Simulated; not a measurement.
**Formation energy and levels of the substitutional impurity Pt_B in BP (F-43m)**

Aim: at which Fermi levels does Pt_B in BP (F-43m) change its charge? The model is a cell of 54 host atoms with 1 B taken out and 1 Pt put in.

Main program and level: unnamed code; place-levels on r2SCAN runs: charge-transition levels and formation energies with image-charge correction and potential alignment at the atomic sites; PAW set soft_1.

Most raw output is cut from this account.

## (1) The starting structure

The cell holds 54 atoms: 26 B, 27 P and 1 Pt. Cell: a = 9.623 Å, b = 9.623 Å, c = 9.623 Å, α = 60.0°, β = 60.0°, γ = 60.0°. It derives from BP (space group F-43m). Nearest the centre at fractional (0.667, 0.333, 0.667): Pt47 at 0.00 Å, P22 at 1.96 Å, P40 at 1.96 Å, P24 at 1.96 Å, P28 at 1.96 Å, B41 at 3.21 Å, B35 at 3.21 Å, B29 at 3.21 Å.

Known beforehand: the electronic dielectric constant, 9.31, and the static one, 9.42, computed on the host (DFPT, PBEsol, on the r2SCAN cell), and a cell off the functional's own equilibrium shifts the ionic part.

The cell's shortest repeat is 9.6 Å.

## (2) What was run first

A transition level is the Fermi level at which two charge states cost the same, so each charge needs its own total energy, at its own relaxed structure.

Random displacements of about 0.05 Å break the site symmetry at the start, so that the relaxation can reach a distorted minimum if there is one. Forces are taken on a 2×2×2 shifted mesh. The cell holds 1 electron more than the neutral one, with a uniform background that keeps it neutral on the whole.

The sampling was tested on the host first: at the k-points planned (1x1x1 shifted 0.25 0.25 0.25) its energy lies 0.152 eV an atom from the dense-mesh value, so the final energies take a denser sampling.

One of the inputs; charge, spin and start change from state to state.

Contents of qm1.relax/input.yaml:

```yaml
crystal:
  lattice:
    - [0.0, 6.80455623, 6.80455623]
    - [6.80455623, 0.0, 6.80455623]
    - [6.80455623, 6.80455623, 0.0]
  atoms:
    - { symbol: B, position: [0.0, 0.0, 0.0] }
    - { symbol: P, position: [0.25, 0.25, 0.25] }
[... 2 atom lines left out ...]
    - { symbol: B, position: [0.0, 0.0, 0.66666667] }
    - { symbol: P, position: [0.25, 0.25, 0.91666667] }
[... 2 atom lines left out ...]
    - { symbol: B, position: [0.0, 0.33333333, 0.33333333] }
    - { symbol: P, position: [0.25, 0.58333333, 0.58333333] }
    - { symbol: B, position: [0.0, 0.33333333, 0.66666667] }
[... 10 atom lines left out ...]
    - { symbol: P, position: [0.58333333, 0.25, 0.58333333] }
[... 1 atom line left out ...]
    - { symbol: P, position: [0.58333333, 0.25, 0.91666667] }
    - { symbol: B, position: [0.33333333, 0.33333333, 0.0] }
    - { symbol: P, position: [0.58333333, 0.58333333, 0.25] }
[... 1 atom line left out ...]
    - { symbol: P, position: [0.58333333, 0.58333333, 0.58333333] }
    - { symbol: B, position: [0.33333333, 0.33333333, 0.66666667] }
[... 5 atom lines left out ...]
    - { symbol: B, position: [0.33333333, 0.66666667, 0.66666667] }
[... 1 atom line left out ...]
    - { symbol: B, position: [0.66666667, 0.0, 0.0] }
[... 2 atom lines left out ...]
    - { symbol: P, position: [0.91666667, 0.25, 0.58333333] }
    - { symbol: B, position: [0.66666667, 0.0, 0.66666667] }
[... 1 atom line left out ...]
    - { symbol: B, position: [0.66666667, 0.33333333, 0.0] }
[... 1 atom line left out ...]
    - { symbol: B, position: [0.66666667, 0.33333333, 0.33333333] }
[... 1 atom line left out ...]
    - { symbol: Pt, position: [0.66666667, 0.33333333, 0.66666667] }
[... 3 atom lines left out ...]
    - { symbol: B, position: [0.66666667, 0.66666667, 0.33333333] }
[... 1 atom line left out ...]
    - { symbol: B, position: [0.66666667, 0.66666667, 0.66666667] }
    - { symbol: P, position: [0.91666667, 0.91666667, 0.91666667] }
  host:
    repeats: [3, 3, 3]
    atoms:
      - { symbol: B, position: [0.0, 0.0, 0.0] }
      - { symbol: P, position: [0.75, 0.75, 0.75] }
total_charge: -1
basis:
  ecutwfc: 500
  xc_grid: 2
hamiltonian:
  xc: r2scan
  pseudopotentials: { kind: paw, paw: { folder: soft_1 } }
kpoints:
  mp_grid: { grid: [2, 2, 2], shift: [0.5, 0.5, 0.5] }
scf:
  occupations: { method: fixed }
  max_iter: 80
output:
  forces: true
  charged_corrections:
    epsilon: 9.31
    static_epsilon: 9.42
    defect_position: [0.666667, 0.333333, 0.666667]
relax:
  f_tol: 0.02
  max_steps: 80
  random_displacement: { amplitude: 0.05, seed: 3085 }
checkpoint:
  write: "../qm1.relax.run"
  compress: false
  write_wavefunctions: true
  write_every: 100000
```

Launch:

```sh
dft run input.yaml --threads 4 --pin off --max-ram 7536MiB --backend cpu --events-out ev --progress --plain --runs-dir out
```

The run of this state that the levels use, under r2SCAN:

Contents of qm1.point/input.yaml:

```yaml
crystal:
  checkpoint: "../qm1.relax.run"
  host: checkpoint
total_charge: -1
basis:
  ecutwfc: 500
  xc_grid: 2
hamiltonian:
  xc: r2scan
  pseudopotentials: { kind: paw, paw: { folder: soft_1 } }
kpoints:
  mp_grid: { grid: [2, 2, 2], shift: [0.5, 0.5, 0.5] }
scf:
  occupations: { method: fixed }
  max_iter: 80
output:
  forces: true
  eigenvalues: true
  charged_corrections:
    epsilon: 9.31
    static_epsilon: 9.42
    defect_position: [0.666667, 0.333333, 0.666667]
  eigenstates: { localisation: true }
  populations: true
  band_densities: [{ bands: [v1, v1] }, { bands: [c1, c1] }]
  write_density: true
  write_potential: true
  volumetric_format: npy
checkpoint:
  read: "../qm1.relax.run"
  write: "../qm1.point.run"
  compress: false
  write_wavefunctions: false
  write_every: 100000
```

Relaxations under r2SCAN at a 2×2×2 shifted mesh; times on 4 threads of Arm Neoverse V2, shared host:

```
charge  moment (μB)  occupations    outcome  steps  largest displacement against the far atoms (Å)     time
    −1            0        fixed  converged     10                                            0.35  3.9 min
     0            1        fixed  converged      8                                            0.27  7.2 min
    +1            0        fixed  converged      5                                            0.27  2.2 min
    −1            2        fixed  converged      6                                            0.24  5.4 min
    +1            2        fixed  converged      8                                            0.31  6.6 min
```

Single points under r2SCAN at a 2×2×2 shifted mesh; times on 4 threads of Arm Neoverse V2, shared host:

```
charge  moment (μB)  occupations    outcome  time
    −1            0        fixed  converged  23 s
     0            1        fixed  converged  47 s
    +1            0        fixed  converged  22 s
    −1            2        fixed  converged  49 s
    +1            2        fixed  converged  55 s
```

Distances (Å) from Pt47 to the nearest atoms after relaxation with r2SCAN:

```
charge  moment (μB)      1.      2.      3.      4.      5.      6.
    −1            0  P 2.19  P 2.19  P 2.20  P 2.20  B 3.15  B 3.15
    −1            2  P 2.19  P 2.19  P 2.19  P 2.20  B 3.21  B 3.22
     0            1  P 2.20  P 2.20  P 2.20  P 2.21  B 3.21  B 3.21
    +1            0  P 2.21  P 2.21  P 2.21  P 2.23  B 3.20  B 3.20
    +1            2  P 2.21  P 2.22  P 2.22  P 2.22  B 3.20  B 3.20
```

## (3) place-levels, r2SCAN

A charged cell interacts with its images and the background, and its potential has another zero than the host's. place-levels removes the first by a point-charge model, screened by the static dielectric constant since the ions have relaxed around the charge, and the second by comparing potentials at atoms far from the defect.

The host is a run of the defect-free crystal in the same cutoffs, grids and k-points, so that basis and sampling errors cancel in part in the differences. The host is run in a cell of 2 atoms on a matching mesh. Its band edges are searched through the zone by a band path, so the gap is smaller than, or equal to, that on the mesh. Chemical potentials are energies per atom of B (alpha-rhombohedral (B12)) and Pt (fcc), run with the same functional and cutoff.

Contents of levels.point.yaml:

```yaml
host:
  run: host.point.run
states: [qm1.point.run, q0_M1.point.run, qp1.point.run, qm1_M2.point.run, qp1_M2.point.run]
geometry_from:
  qm1.point.run: qm1.relax.run
  q0_M1.point.run: q0_M1.relax.run
  qp1.point.run: qp1.relax.run
  qm1_M2.point.run: qm1_M2.relax.run
  qp1_M2.point.run: qp1_M2.relax.run
  host.point.run: host.relax.run
chemical_potentials:
  B:
    energy: -156.554104
    dataset: <sha256 of the dataset>
  Pt:
    energy: -12538.255568
    dataset: "<sha256 of the dataset>"
epsilon: 9.31
static_epsilon: 9.42
vertical:
  - { from: qm1.point.run, to: qm1.point_neutral.run }
  - { from: qp1.point.run, to: qp1.point_neutral.run }
  - { from: qm1_M2.point.run, to: qm1_M2.point_neutral.run }
  - { from: qp1_M2.point.run, to: qp1_M2.point_neutral.run }
```

Launch:

```sh
dft place-levels levels.point.yaml -- --threads 4 --pin off --max-ram 7536MiB
```

Elapsed: 0.5 s, on 4 threads of Arm Neoverse V2, shared host.

Under r2SCAN the gap is 1.41 eV, (+1/0) 0.74, (0/−1) 1.39 eV.

Levels between the charges placed, in eV above the valence top:

```
        gap (eV)  (+1/0)  (0/−1)
r2SCAN      1.41    0.74    1.39
```

Corrections by state:

```
charge  moment (μB)  image terms and alignment (eV)  band filling (eV)  ε used  over the lowest of its charge, as the program ranks them, band filling apart (eV)
    +1          0.0                           0.641                  -    9.42                                                                              0.000
     0          1.0                           0.000                  -       -                                                                              0.000
    −1          0.0                          -0.233                  -    9.42                                                                              0.000
    +1          2.0                           0.649                  -    9.42                                                                              0.467
    −1          2.0                          -0.230                  -    9.42                                                                              0.021
```

The charged structures listed were also run neutral, and place-levels reads from each pair, by the potential or the spins, how wide the charge is by which they differ; that can be the carrier of either run.

```
charge  rms radius (Å)  spread where it is widest against the cell (Å)  wide from (Å)  reading
    +1             2.0                                            1.26           1.36   narrow
    −1             2.0                                            1.37           1.36     wide
```

The neutral runs of these pairs need not share the spin of the lowest neutral state, and very wide values only mean spread over the cell.

From the program's caveats on the states, each cut to its opening words:

- charge +1: its alignment with the host at atomic sites is doubtful: the mean over the far sites moves by -0.0977 eV from their farther parts to their nearer, more than [...]
- charge 0 (1 μB), −1, +1 (2 μB): filled levels lie above empty ones at the fixed electron count
- charge 0 (1 μB), +1 (2 μB), −1 (2 μB): flagged: stability check not made
- charge −1: it parts from the run at its places by a charge that spreads by about 1.4 Å along one vector (1.4 Å or more is wide), by its potential at epsilon 9.31, taken [...]
- charge −1: its alignment with the host at atomic sites is doubtful: the mean over the far sites moves by +0.1436 eV from their farther parts to their nearer, more than [...]
- charge +1 (2 μB): its alignment with the host at atomic sites is doubtful: the mean over the far sites moves by -0.0868 eV from their farther parts to their nearer, more than [...]
- charge +1 (2 μB): its moments are held at its close (magnetization.spin_locking), by a field of 0.140 eV a Bohr magneton, and its energy and levels are of the state that this [...]
- charge −1 (2 μB): it parts from the run at its places by a charge that spreads by about 1.7 Å along one vector (1.4 Å or more is wide), by its potential at epsilon 9.31, taken [...]
- charge −1 (2 μB): its alignment with the host at atomic sites is doubtful: the mean over the far sites moves by +0.1600 eV from their farther parts to their nearer, more than [...]

The host's formation energy from the elements is -0.484 eV per atom; it sets how far the chemical potentials can move.

Limit set by the element alone; other compounds of these elements are not counted. Chemical potentials from the elements' reference states: B 0.00 eV, P -0.97 eV, Pt 0.00 eV. Formation energy by charge state (B-rich; gap 1.41 eV):

```
charge  at valence top (eV)  at conduction bottom (eV)  correction included (eV)
    +1                 2.81                       4.22                      0.64
     0                 3.56                       3.56                      0.00
    −1                 4.94                       3.54                     -0.23
```

(Fermi level (eV), lowest formation energy (eV)): (0.00, 2.81), (0.13, 2.94), (0.26, 3.07), (0.38, 3.20), (0.51, 3.32), (0.64, 3.45), (0.77, 3.56), (0.90, 3.56), (1.02, 3.56), (1.15, 3.56), (1.28, 3.56), (1.41, 3.54)

Limit set by the element alone; other compounds of these elements are not counted. Chemical potentials from the elements' reference states: P 0.00 eV, B -0.97 eV, Pt 0.00 eV. Formation energies (P-rich), with the Fermi level at the valence top and at the conduction bottom (gap 1.41 eV):

```
charge  at valence top (eV)  at conduction bottom (eV)  correction included (eV)
    +1                 1.85                       3.25                      0.64
     0                 2.59                       2.59                      0.00
    −1                 3.98                       2.57                     -0.23
```

Fermi level (eV), lowest formation energy (eV) and a bar from the least value:
```
     0.00       1.85 
     0.13       1.97 #####
     0.26       2.10 ##########
     0.38       2.23 ###############
     0.51       2.36 #####################
     0.64       2.48 ##########################
     0.77       2.59 ##############################
     0.90       2.59 ##############################
     1.02       2.59 ##############################
     1.15       2.59 ##############################
     1.28       2.59 ##############################
     1.41       2.57 #############################
```

## (4) Placing the levels, PBEsol

PBEsol on the same structure is run to see how far the result rests on the functional, though not on the errors that semilocal functionals share.

Contents of qm1.pbesol/input.yaml:

```yaml
crystal:
  checkpoint: "../qm1.relax.run"
  host: checkpoint
total_charge: -1
basis:
  ecutwfc: 420
  xc_grid: 2
hamiltonian:
  xc: pbesol
  pseudopotentials: { kind: paw, paw: { folder: soft_1 }, xc_functional: pbe }
kpoints:
  mp_grid: { grid: [2, 2, 2], shift: [0.5, 0.5, 0.5] }
scf:
  occupations: { method: fermi_dirac, width: 0.01 }
  max_iter: 80
output:
  forces: true
  eigenvalues: true
  charged_corrections:
    epsilon: 9.31
    static_epsilon: 9.42
    defect_position: [0.666667, 0.333333, 0.666667]
checkpoint:
  write: "../qm1.pbesol.run"
  compress: false
  write_wavefunctions: false
  write_every: 100000
```

Wall time 28 s (4 threads); peak memory 2.2 GiB.

Contents of levels.pbesol.yaml:

```yaml
host:
  run: host.pbesol.run
states: [qm1.pbesol.run, q0_M1.pbesol.run, qp1.pbesol.run, qm1_M2.pbesol.run, qp1_M2.pbesol.run]
geometry_from:
  qm1.pbesol.run: qm1.relax.run
  q0_M1.pbesol.run: q0_M1.relax.run
  qp1.pbesol.run: qp1.relax.run
  qm1_M2.pbesol.run: qm1_M2.relax.run
  qp1_M2.pbesol.run: qp1_M2.relax.run
  host.pbesol.run: host.relax.run
chemical_potentials:
  B:
    energy: -152.669504
    dataset: <sha256 of the dataset>
  Pt:
    energy: -12385.388037
    dataset: "<sha256 of the dataset>"
```

Launch:

```sh
dft place-levels levels.pbesol.yaml -- --threads 4 --pin off --max-ram 7536MiB
```

Wall time 0.25 s (4 threads).

Under PBEsol the gap is 1.13 eV, (+1/0) 0.60, (0/−1) 1.13 (with band filling) eV; the stage before (r2SCAN) gave a gap of 1.41 eV and levels within 0.26 eV of these.

## (5) A changed set-up

The levels are placed again with one choice changed, to see how much they rest on it.

levels.try0.yaml is levels.point.yaml with these lines changed:

```diff
-epsilon: 9.31
-static_epsilon: 9.42
+epsilon: 1.0001
+static_epsilon: 1.0001
```

Launch:

```sh
dft place-levels levels.try0.yaml -- --threads 4 --pin off --max-ram 7536MiB
```

Run time: 0.46 s. Hardware: 4 threads of Arm Neoverse V2, shared host.

The change: no screening of the image charge.

Levels in eV above the valence top; the changed ones are not the defect's:

```
           gap (eV)  (+1/0)  (0/−1)
  changed      1.41   -0.05    1.47
as set up      1.41    0.74    1.39
```

The largest shift is 0.79 eV, band-filling terms included.

## (6) Side by side

Levels between neighbouring charges, in eV above each run's own valence top:

```
                                                 gap (eV)  (+1/0)  (0/−1)  CPU time a state at this stage (restarts are quicker than cold starts)
                     r2SCAN, 2×2×2 shifted mesh      1.41    0.74    1.39                                                                 2.5 min
PBEsol on r2SCAN structures, 2×2×2 shifted mesh      1.13    0.60    1.13                                                                 3.3 min
```

## (7) Summary of results

| Item | Value |
| --- | --- |
| gap of the host | 1.41 eV (r2SCAN) |
| level (plus 1/0) | 0.74 eV above the valence top |
| level (0/minus 1) | 1.39 eV above the valence top |
| lowest of the charges placed, just above the valence top (0.02 eV) | +1 |
| lowest of the charges placed, just below the conduction bottom (0.02 eV) | 0 |
| lowest formation energy at mid-gap of the charges run, B-rich | 3.52 eV |
| lowest formation energy at mid-gap of the charges run, P-rich | 2.55 eV |

**Reading.** Of the charges placed (−1, 0 and +1), the lowest changes at 0.74 eV (+1/0) above the valence top, in a gap of 1.41 eV. (0/−1) lies 0.02 eV from a band edge, less than the doubt on such levels. Charges above +1 were not placed, so these runs say nothing of levels that involve them. States placed: +1 at 0 μB and 2 μB; 0 at 1 μB; −1 at 0 μB and 2 μB. Other spin states or structures, where not listed, weren't placed. Pt is taken at its element; compounds, which aren't counted here, bound the chemical potentials and would shift these formation energies. The program doubts the alignment of potentials for at least one state, a sign that the cell is small. What this leaves open: r2SCAN makes the gap too small and tends to spread out bound carriers; spin–orbit coupling, which can matter with heavy atoms, is left out.

[Logs are printed without paths, hosts, clocks, repeated set-up lines and the standing remarks that a program may print on its own settings, such as how far it seeks lower states.]

[Hosts, paths, dates, database ids (printed as entryN), source tags and the programs' standing remarks are cut or masked in the printed files.]

[Where a table of states has a column of steps, it counts the stored structures, which are thinned; the runs took as many ionic steps or more.]

[A defect's name tells the site on which it was built; relaxed atoms can leave that site.]

[For some hosts the program warned that the k-mesh of the response run may be too coarse for force constants and the static dielectric constant; such warnings are not shown here.]
